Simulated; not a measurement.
# Li (Im-3m, 1 atom in the cell): cost and accuracy of phonon frequencies, part 2 of 3

Wanted: the same phonon run on Li (Im-3m, 1 atom in the cell) at several levels of theory.

DFT PBEsol, scalar-relativistic, plane waves, PAW (the session's first sound run).

So far. Step 3 (Tight relaxation): The forces vanish by symmetry and the pressure is 0.000 GPa, within the tolerances set. The cell now holds 20.25 Å³/atom.

### 4. Phonons at this level, cutoff 420 eV, level PBEsol, PAW

Phonons at the base level, against which the other rungs are read.

input.yaml

```yaml
crystal:
  lattice:
    - [-1.7170760469, 1.7170760469, 1.7170760469]
    - [1.7170760469, -1.7170760469, 1.7170760469]
    - [1.7170760469, 1.7170760469, -1.7170760469]
  atoms:
    - { symbol: Li, position: [0.0, 0.0, 0.0] }
kpoints:
  mp_grid: { grid: [16, 16, 16] }
hamiltonian:
  xc: pbesol
scf:
  occupations: { method: methfessel_paxton, width: 0.15 }
output:
  eigenvalues: true
phonons:
  method: dfpt
  qmesh: [4, 4, 4]
  temperatures: { t_max: 1000, t_step: 50 }
  qpath:
    path:
      - [[0.0, 0.0, 0.0], [0.5, -0.5, 0.5], [0.0, 0.0, 0.5], [0.0, 0.0, 0.0], [0.25, 0.25, 0.25], [0.5, -0.5, 0.5]]
      - [[0.25, 0.25, 0.25], [0.0, 0.0, 0.5]]
    npoints: 10
```

On the command line:

```
$ dft run input.yaml --threads 4 --pin off --max-ram 7168MiB --backend cpu --events-out ev --progress --plain --runs-dir out
```

Numbers of over 12 decimals in the logs are rounded to 6 here.

The program printed:

```text
[...]
Crystal: 1 atoms, lattice volume = 20.250 Å³
Basis set: ecut = 420 eV, 381 PW (Γ), exchange–correlation on 40×40×40 points (8 copies of the dense FFT grid, shifted against one another)
Bands: 6, of which v1, the nominal top of the filled ones, is band 2 counted from 1 (1 counted from 0)
Symmetry: 48 space group operations
k-points: 145 of 4096
[...]
SCF iter   1: F=—  HF=-202.998539 eV  |F-HF|=—  |Δ(HF+E_count)|=         —  Δρ=1.42e-3  dr2=1.29e-4  ethr=1.77e-3  ⟨swp⟩=4.1  Hψ=6641  notcnv=0
[...]
SCF iter   5: F=-202.997975 eV  HF=-202.997975 eV  |F-HF|=2.84e-13  |Δ(HF+E_count)|=  8.01e-10  S|Δr|=    0.00e0  Δρ=3.47e-8  dr2=6.81e-14  ethr=1.00e-12  ⟨swp⟩=5.1  Hψ=2588  notcnv=0
SCF 1 converged in 5 iterations: F = -202.997975 eV  dr2 = 6.81e-14
[...]
NSCF: frozen V_eff on 145 k-points
[...]
DFPT response loops at q = (0, 0, 0) (fractional): preconditioner auto → Kerker (q_TF=auto, 1.985 Å⁻¹) (partly filled bands, converged f_vac=0.000); β = 1.00, the filter's whole step (`scf.mixing.beta` (0.50) is not read by the response loops under this deck's `scf.mixing.preconditioner`; to damp them name `kerker` or `kerker_dos`, under which they read `scf.mixing.beta`, and type it under 1.00, their step now; both keys bind the ground state too); Broyden in place of MSR1
[...]
SCF converged after 5 iterations
[...]
Free energy (F): -202.997975 eV
[...]
Internal energy: -202.997226 eV  (E = F + TS)
E sigma→0 (E₀):  -202.997788 eV
Entropy (-TS):   -0.000749 eV (-0.749 meV/atom)
Fermi energy:    1.015729 eV
[...]
--- Band table (eV; the first three rows and the last of 145) ---
[...]
--- Phonons (Γ-DFPT): 1 representative perturbation + reference (Σ response iterations 3) ---
  ASR residual: 1.103e-5 → 0.000e0 eV/Å²; symmetrization residual: 3.790e-14 eV/Å²
  ASR residual per site (eV/Å²): 1.10e-5
  Γ frequencies (cm⁻¹): 0.00 0.00 0.00
--- Phonons (arbitrary-q DFPT): 8 irreducible q on the 4×4×4 mesh ---
  q = [0.0000, 0.0000, 0.0000] (star 1, of the zone-centre solve; hermiticity 8.15e-10, symmetrization 3.44e-9): 0.00 0.00 0.00
  q = [0.0000, 0.0000, 0.2500] (star 12, 2 solved perturbations in 3336 linear systems a pass and spin channel, the states on 2176 of 4096 k-point pairs; hermiticity 4.56e-8, symmetrization 2.93e-8): 32.59 133.90 226.38
[...]
q = [0.2500, 0.2500, 0.2500] (star 2, 1 solved perturbation on 589 of 4096 k-point pairs; hermiticity 3.55e-8, symmetrization 1.78e-8): 264.57 264.57 264.57
[...]
sum rule: each row above includes the acoustic sum rule's correction from the zone centre's row sums; it moved no ω² by more than (0.66 cm⁻¹)²
  mesh force constants: q→R imaginary residual 0.00e0; ASR residual 1.103e-5 → 0.000e0 eV/Å²; symmetrization residual 6.661e-16 eV/Å²
  interpolated dispersion: 62 rows × 3 modes
  density of states and harmonic sums: on the 28×28×28 q-mesh, interpolated from the force constants of a 4×4×4 supercell (no non-analytic term)
  largest difference from the sums on the solved wave vectors: F 5.03e-3 eV, S 1.08e-5 and C_V 3.84e-6 eV/K
  zero-point energy: 0.039894 eV/cell   skipped modes (ω ≤ 0): 7, of them read as no rigid motion or as one in doubt: 4 (2.187e-3 modes/cell left out, lowest -14.82 cm⁻¹)   left out of the sums: 7.74e-4 of the cell's modes: C_V's classical limit lies that fraction below 3 k_B per atom; for a crystal, a wire or a layer, F and S can be off by more, and a phonons.interpolated_qmesh denser along its periods is the remedy for the sampling
```

Wall time 29 s (4 threads of Arm Neoverse V1, shared host); peak memory 1.1 GiB.

Reading the cycles: dr2 is the Hartree energy of the density residual (eV), the measure of convergence; HF is the Harris–Foulkes estimate of the energy, which meets the free energy F at convergence.

Numbers from this step:

```
sum-rule residual before enforcement                    : 1.10e-5 eV/Å²
lowest frequency on the path                            : -14.59 cm⁻¹
highest frequency on the path or at a solved wavevector : 332.3 cm⁻¹
lowest mode on the q mesh (acoustic modes at Γ apart)   : 32.59 cm⁻¹
```

Interpolated from a 4×4×4 q mesh. Phonon branches along the path, in cm⁻¹:

```csv
point,branch 1,branch 2,branch 3
Γ,0,0,0
halfway,213,225,225
H,332,332,332
halfway,218,283,315
N,40,184,321
halfway,33,134,226
Γ,0,0,0
halfway,144,144,257
P,265,265,265
halfway,165,306,306
H,332,332,332
jump to P,265,265,265
halfway,163,235,317
N,40,184,321
```

The phonon branches as a text plot (rows in cm⁻¹):

```
    325 |          *****   ***                          ***   ***
    311 |         *   *****   **                    ****    **
    296 |        **     *                    ***  **    *
    282 |              * *      *           *    *         *
    267 |       **        *                     *      *   *
    253 |               *                  *   *           ***
    238 |       *
    224 |     **         *       *        *   *  *            *
    209 |     **           *                 *        *     *
    195 |                   *                                  *
    181 |    *            *  ***  *      *  *     *          *  *
    166 |                       *                    *
    152 |   *                                      *
    137 |                        * *       *        *         *
    123 |   *                           *
    108 |  *                      *       *
     94 |                  *        *
     79 |  *                       *                           *
     65 |                   *          * *
     50 | *                    **   **                          *
     36 | *                  **  *      *
     22 |                         *  * *
      7 |*                            *
     -7 |                          ***
         Γ           H       N        Γ         P        H|P    N
```

Acoustic zeros apart, the lowest mode solved is real, 32.6 cm⁻¹.

### 5. Relaxation at the next level, cutoff 420 eV, level LDA, PAW

LDA is the simplest rung. It overbinds, so a smaller cell is to be expected. The cell is relaxed at this level first, starting from the base cell; the level goes from PBEsol, PAW to LDA, PAW.

This step: DFT LDA, scalar-relativistic, plane waves, PAW.

input.yaml, the sections that differ from step 4:

```yaml
hamiltonian:
  xc: lda
output:
  forces: true
  stress: true
  eigenvalues: true
  write_density: true
  write_potential: true
  elf: true
  volumetric_format: npy
relax:
  adjacent_minimum: "off"
  f_tol: 0.001
  max_steps: 60
  cell: { stress_tol: 0.01 }
# crystal, kpoints, scf: as in step 4
# phonons: removed
```

The program printed:

```text
[...]
Crystal: 1 atoms, lattice volume = 20.250 Å³
Basis set: ecut = 420 eV, 381 PW (Γ)
Bands: 6, of which v1, the nominal top of the filled ones, is band 2 counted from 1 (1 counted from 0)
Symmetry: 48 space group operations
[...]
k-points: 145 of 4096
[...]
0.000000      -0.000000      -0.001022
  P = ⅓ Tr σ = -0.0010 GPa (-0.010 kbar)
--- Band table (eV; the first three rows and the last of 145) ---
[...]
--- Relaxed structure (4 steps of the walk, 4 accepted, 1 SCFs on fresh bases) ---
[...]
cell:  # Å, volume = 19.0250 Å³
    - [-1.681726, 1.681726, 1.681726]
    - [1.681726, -1.681726, 1.681726]
    - [1.681726, 1.681726, -1.681726]
  atoms:
    - { symbol: Li, position: [0.0, 0.0, 0.0] }
[key lines of the parts left out:]
SCF converged after 4 iterations
Free energy (F): -201.640085 eV
Fermi energy:    1.101967 eV
```

Run time: 2.5 s. Hardware: 4 threads; peak memory 0.28 GiB.

The steps of the relaxation:

| step | energy less that of the first step (eV) | largest force component (eV/Å) | pressure (GPa) | volume (Å³) |
| --- | --- | --- | --- | --- |
| 1 | 0.0000 | 0.0000 | -0.85 | 20.25 |
| 2 | -0.0024 | 0.0000 | -0.49 | 19.68 |
| 3 | -0.0034 | 0.0000 | 0.04 | 18.97 |
| 4 | -0.0034 | 0.0000 | 0.00 | 19.03 |
| 5* | -0.0034 | 0.0000 | 0.00 | 19.03 |

Relaxation steps marked * repeat the geometry before them on a plane-wave basis chosen anew for their cell, so energy and pressure can jump there.

```csv
"conventional cell, symmetrised",before,after,change
a (Å),3.434,3.363,-2.1 %
b (Å),3.434,3.363,-2.1 %
c (Å),3.434,3.363,-2.1 %
volume (Å³/atom),20.25,19.03,-6.0 %
```

Final coordinates:

```cif
data_structure
_symmetry_space_group_name_H-M 'P 1'
_symmetry_Int_Tables_number 1
_cell_length_a 2.9128
_cell_length_b 2.9128
_cell_length_c 2.9128
_cell_angle_alpha 109.471
_cell_angle_beta 109.471
_cell_angle_gamma 109.471
_cell_volume 19.03
loop_
_atom_site_label
_atom_site_type_symbol
_atom_site_fract_x
_atom_site_fract_y
_atom_site_fract_z
_atom_site_occupancy
Li1 Li 0.00000 0.00000 0.00000 1
```

This step gave:

```yaml
pressure: -0.001022 GPa
volume_per_atom: 19.03 Å³
```

Valence density in the ac plane of the conventional cell at fractional y = 0.000, with atoms of Li within 0.2 Å of it. It is the smooth field of the valence electrons, not physical close to the nuclei.

Ten steps, logarithmic in the rise over the least value, from '0' (0.1 e/Å³) to '9' (8.3 e/Å³), each cell a mean:
```
98400000000168
65200000000036
21000000000001
00000000000000
00000000000000
00000000000000
00000000000000
00000000000000
00000000000000
00000000000000
10000000000000
54100000000024
87400000000158
98510000000269
```
Columns run along a (3.4 Å), rows up along c (3.4 Å), edges of the conventional cell, whose origin can differ from the input's. Atoms in or near the plane, at fractional coordinates: Li at (0.00, 0.00).

ELF in the ac plane of the conventional cell at fractional y = 0.000, with atoms of Li within 0.2 Å of it. It is the smooth field of the valence electrons, not physical close to the nuclei.

Ten even steps from '0' (0.45 × 1e-1) to '9' (9.92 × 1e-1), each cell a mean:
```
98301456520058
64101466530015
00003566642000
00134666654200
23455666665432
55566666666655
66666666666666
55666666666665
34456666666544
01235666654311
00013566653000
42002466541013
97201456530048
99400356520069
```
Columns run along a (3.4 Å), rows up along c (3.4 Å), edges of the conventional cell, whose origin can differ from the input's. Atoms in or near the plane, at fractional coordinates: Li at (0.00, 0.00).

Electrostatic potential energy in the ac plane of the conventional cell at fractional y = 0.000, with atoms of Li within 0.2 Å of it. With pseudopotentials it is smooth inside the atoms' cores, unlike the true potential.

Ten even steps from '0' (-29 eV) to '9' (4 eV), each cell a mean:
```
00378999998620
13589999998742
66889999999876
88999999999988
99999999999999
99999999999999
99999999999999
99999999999999
99999999999999
88999999999998
77899999999887
34689999999853
01478999998630
00378999998610
```
Columns run along a (3.4 Å; values clipped at the 3rd and 97th percentile), rows up along c (3.4 Å), edges of the conventional cell, whose origin can differ from the input's. Atoms in or near the plane, at fractional coordinates: Li at (0.00, 0.00).

The volume is 19.03 Å³/atom, -6.0 % against the base level.

### 6. Phonons at this level, cutoff 420 eV, level LDA, PAW

Phonons at this level's own cell.

input.yaml

```yaml
crystal:
  lattice:
    - [-1.6817258042, 1.6817258042, 1.6817258042]
    - [1.6817258042, -1.6817258042, 1.6817258042]
    - [1.6817258042, 1.6817258042, -1.6817258042]
  atoms:
    - { symbol: Li, position: [0.0, 0.0, 0.0] }
kpoints:
  mp_grid: { grid: [16, 16, 16] }
hamiltonian:
  xc: lda
scf:
  occupations: { method: methfessel_paxton, width: 0.15 }
output:
  eigenvalues: true
phonons:
  method: dfpt
  qmesh: [4, 4, 4]
  temperatures: { t_max: 1000, t_step: 50 }
  qpath:
    path:
      - [[0.0, 0.0, 0.0], [0.5, -0.5, 0.5], [0.0, 0.0, 0.5], [0.0, 0.0, 0.0], [0.25, 0.25, 0.25], [0.5, -0.5, 0.5]]
      - [[0.25, 0.25, 0.25], [0.0, 0.0, 0.5]]
    npoints: 10
```

The program printed:

```text
[...]
Crystal: 1 atoms, lattice volume = 19.025 Å³
Basis set: ecut = 420 eV, 369 PW (Γ), exchange–correlation on 40×40×40 points (8 copies of the dense FFT grid, shifted against one another)
Bands: 6, of which v1, the nominal top of the filled ones, is band 2 counted from 1 (1 counted from 0)
Symmetry: 48 space group operations
k-points: 145 of 4096
[...]
E sigma→0 (E₀):  -201.639890 eV
Entropy (-TS):   -0.000779 eV (-0.779 meV/atom)
Fermi energy:    1.101967 eV
[...]
--- Band table (eV; the first three rows and the last of 145) ---
[...]
ASR residual: 2.996e-5 → 0.000e0 eV/Å²; symmetrization residual: 7.579e-14 eV/Å²
  ASR residual per site (eV/Å²): 3.00e-5
  Γ frequencies (cm⁻¹): 0.00 0.00 0.00
--- Phonons (arbitrary-q DFPT): 8 irreducible q on the 4×4×4 mesh ---
[...]
interpolated dispersion: 62 rows × 3 modes
[...]
[key lines of the parts left out:]
SCF converged after 5 iterations
Free energy (F): -201.640085 eV
```

It took 26 s on 4 threads; peak memory 1.1 GiB.

The highest frequency on the path or at a solved wavevector is 343.5 cm⁻¹, +11.2 cm⁻¹ against the base run, at a volume -6.0 % from the base. Acoustic zeros apart, the lowest mode solved is real, 23.5 cm⁻¹.

### 7. Relaxation at the next level, cutoff 420 eV, level PBE, PAW

PBE is the common GGA; it tends to give cells a little large. The cell is relaxed at this level first, starting from the base cell; the level goes from PBEsol, PAW to PBE, PAW.

This step: DFT PBE, scalar-relativistic, plane waves, PAW.

input.yaml, the sections that differ from step 6:

```yaml
crystal:
  lattice:
    - [-1.7170760469, 1.7170760469, 1.7170760469]
    - [1.7170760469, -1.7170760469, 1.7170760469]
    - [1.7170760469, 1.7170760469, -1.7170760469]
  atoms:
    - { symbol: Li, position: [0.0, 0.0, 0.0] }
hamiltonian:
  xc: pbe
output:
  forces: true
  stress: true
  eigenvalues: true
relax:
  adjacent_minimum: "off"
  f_tol: 0.001
  max_steps: 60
  cell: { stress_tol: 0.01 }
# kpoints, scf: as in step 6
# phonons: removed
```

The program printed:

```text
[...]
Crystal: 1 atoms, lattice volume = 20.250 Å³
Basis set: ecut = 420 eV, 381 PW (Γ), exchange–correlation on 40×40×40 points (8 copies of the dense FFT grid, shifted against one another)
Bands: 6, of which v1, the nominal top of the filled ones, is band 2 counted from 1 (1 counted from 0)
Symmetry: 48 space group operations
[...]
k-points: 145 of 4096
[...]
-0.000000       0.000000       0.005640
  P = ⅓ Tr σ = 0.0056 GPa (0.056 kbar)
--- Band table (eV; the first three rows and the last of 145) ---
[...]
--- Relaxed structure (2 steps of the walk, 2 accepted, 1 SCFs on fresh bases) ---
[...]
cell:  # Å, volume = 20.2572 Å³
    - [-1.717274, 1.717274, 1.717274]
    - [1.717274, -1.717274, 1.717274]
    - [1.717274, 1.717274, -1.717274]
  atoms:
    - { symbol: Li, position: [0.0, 0.0, 0.0] }
[key lines of the parts left out:]
SCF converged after 5 iterations
Free energy (F): -204.686879 eV
Fermi energy:    1.013721 eV
```

Run time: 1.3 s. Hardware: 4 threads; peak memory 0.28 GiB; 4.4 s of CPU time.

Little changed from the start: no atom moved by 0.005 Å and no cell edge by 0.1 %.

The volume is 20.26 Å³/atom, +0.0 % against the base level.

### 8. Phonons at this level, cutoff 420 eV, level PBE, PAW

Phonons at this level's own cell.

input.yaml

```yaml
crystal:
  lattice:
    - [-1.7172740888, 1.7172740888, 1.7172740888]
    - [1.7172740888, -1.7172740888, 1.7172740888]
    - [1.7172740888, 1.7172740888, -1.7172740888]
  atoms:
    - { symbol: Li, position: [0.0, 0.0, 0.0] }
kpoints:
  mp_grid: { grid: [16, 16, 16] }
hamiltonian:
  xc: pbe
scf:
  occupations: { method: methfessel_paxton, width: 0.15 }
output:
  eigenvalues: true
phonons:
  method: dfpt
  qmesh: [4, 4, 4]
  temperatures: { t_max: 1000, t_step: 50 }
  qpath:
    path:
      - [[0.0, 0.0, 0.0], [0.5, -0.5, 0.5], [0.0, 0.0, 0.5], [0.0, 0.0, 0.0], [0.25, 0.25, 0.25], [0.5, -0.5, 0.5]]
      - [[0.25, 0.25, 0.25], [0.0, 0.0, 0.5]]
    npoints: 10
```

The program printed:

```text
[...]
Crystal: 1 atoms, lattice volume = 20.257 Å³
Basis set: ecut = 420 eV, 381 PW (Γ), exchange–correlation on 40×40×40 points (8 copies of the dense FFT grid, shifted against one another)
Bands: 6, of which v1, the nominal top of the filled ones, is band 2 counted from 1 (1 counted from 0)
Symmetry: 48 space group operations
k-points: 145 of 4096
[...]
E sigma→0 (E₀):  -204.686692 eV
Entropy (-TS):   -0.000749 eV (-0.749 meV/atom)
Fermi energy:    1.013721 eV
[...]
--- Band table (eV; the first three rows and the last of 145) ---
[...]
ASR residual: 3.273e-5 → 0.000e0 eV/Å²; symmetrization residual: 2.544e-14 eV/Å²
  ASR residual per site (eV/Å²): 3.27e-5
  Γ frequencies (cm⁻¹): 0.00 0.00 0.00
--- Phonons (arbitrary-q DFPT): 8 irreducible q on the 4×4×4 mesh ---
[...]
interpolated dispersion: 62 rows × 3 modes
[...]
[key lines of the parts left out:]
SCF converged after 5 iterations
Free energy (F): -204.686879 eV
```

The job ended after 31 s (4 threads; peak memory 1.1 GiB).

Interpolated from a 4×4×4 q mesh. The phonon branches at the labelled points (cm⁻¹):

```csv
point,branch 1,branch 2,branch 3
Γ,0,0,0
halfway,212,225,225
H,331,331,331
halfway,216,282,312
N,40,184,318
halfway,33,134,226
Γ,0,0,0
halfway,143,143,257
P,262,262,262
halfway,165,304,304
H,331,331,331
jump to P,262,262,262
halfway,162,234,315
N,40,184,318
```

The phonon branches as a text plot (rows in cm⁻¹):

```
    324 |          *****    **                          ***   ***
    309 |         *   ******  **                     ***     *
    295 |        **     *                    **   ***   *   *
    280 |              * *      *           *  * *         *
    266 |       **        *                     *      *   *
    252 |               *                  *   *           **
    237 |       *                                            *
    223 |     **         *       *        *   *  *            *
    208 |     **           *                 *        *     *
    194 |    *              *     *                            *
    180 |    *            *  ***         *  *     *          *  *
    165 |                       *                    *
    151 |   *                                      *
    136 |                        * *       *        *         *
    122 |   *                           *
    108 |  *                      *       *
     93 |                  *        *
     79 |  *                       *                           *
     64 |                   *          * *
     50 | *                    **   **                          *
     36 | *                  **  *      *
     21 |                         *  * *
      7 |*                            *
     -8 |                          ***
         Γ           H       N        Γ         P        H|P    N
```

The highest frequency on the path or at a solved wavevector is 330.9 cm⁻¹, -1.4 cm⁻¹ against the base run, at a volume +0.0 % from the base. Acoustic zeros apart, the lowest mode solved is real, 33.0 cm⁻¹.

[end of part 2 of 3]

[Logs are printed without paths, hosts, clocks, repeated set-up lines and the standing remarks that a program may print on its own settings, such as how far it seeks lower states.]

[Hosts, paths, dates, database ids (printed as entryN), source tags and the programs' standing remarks are cut or masked in the printed files.]
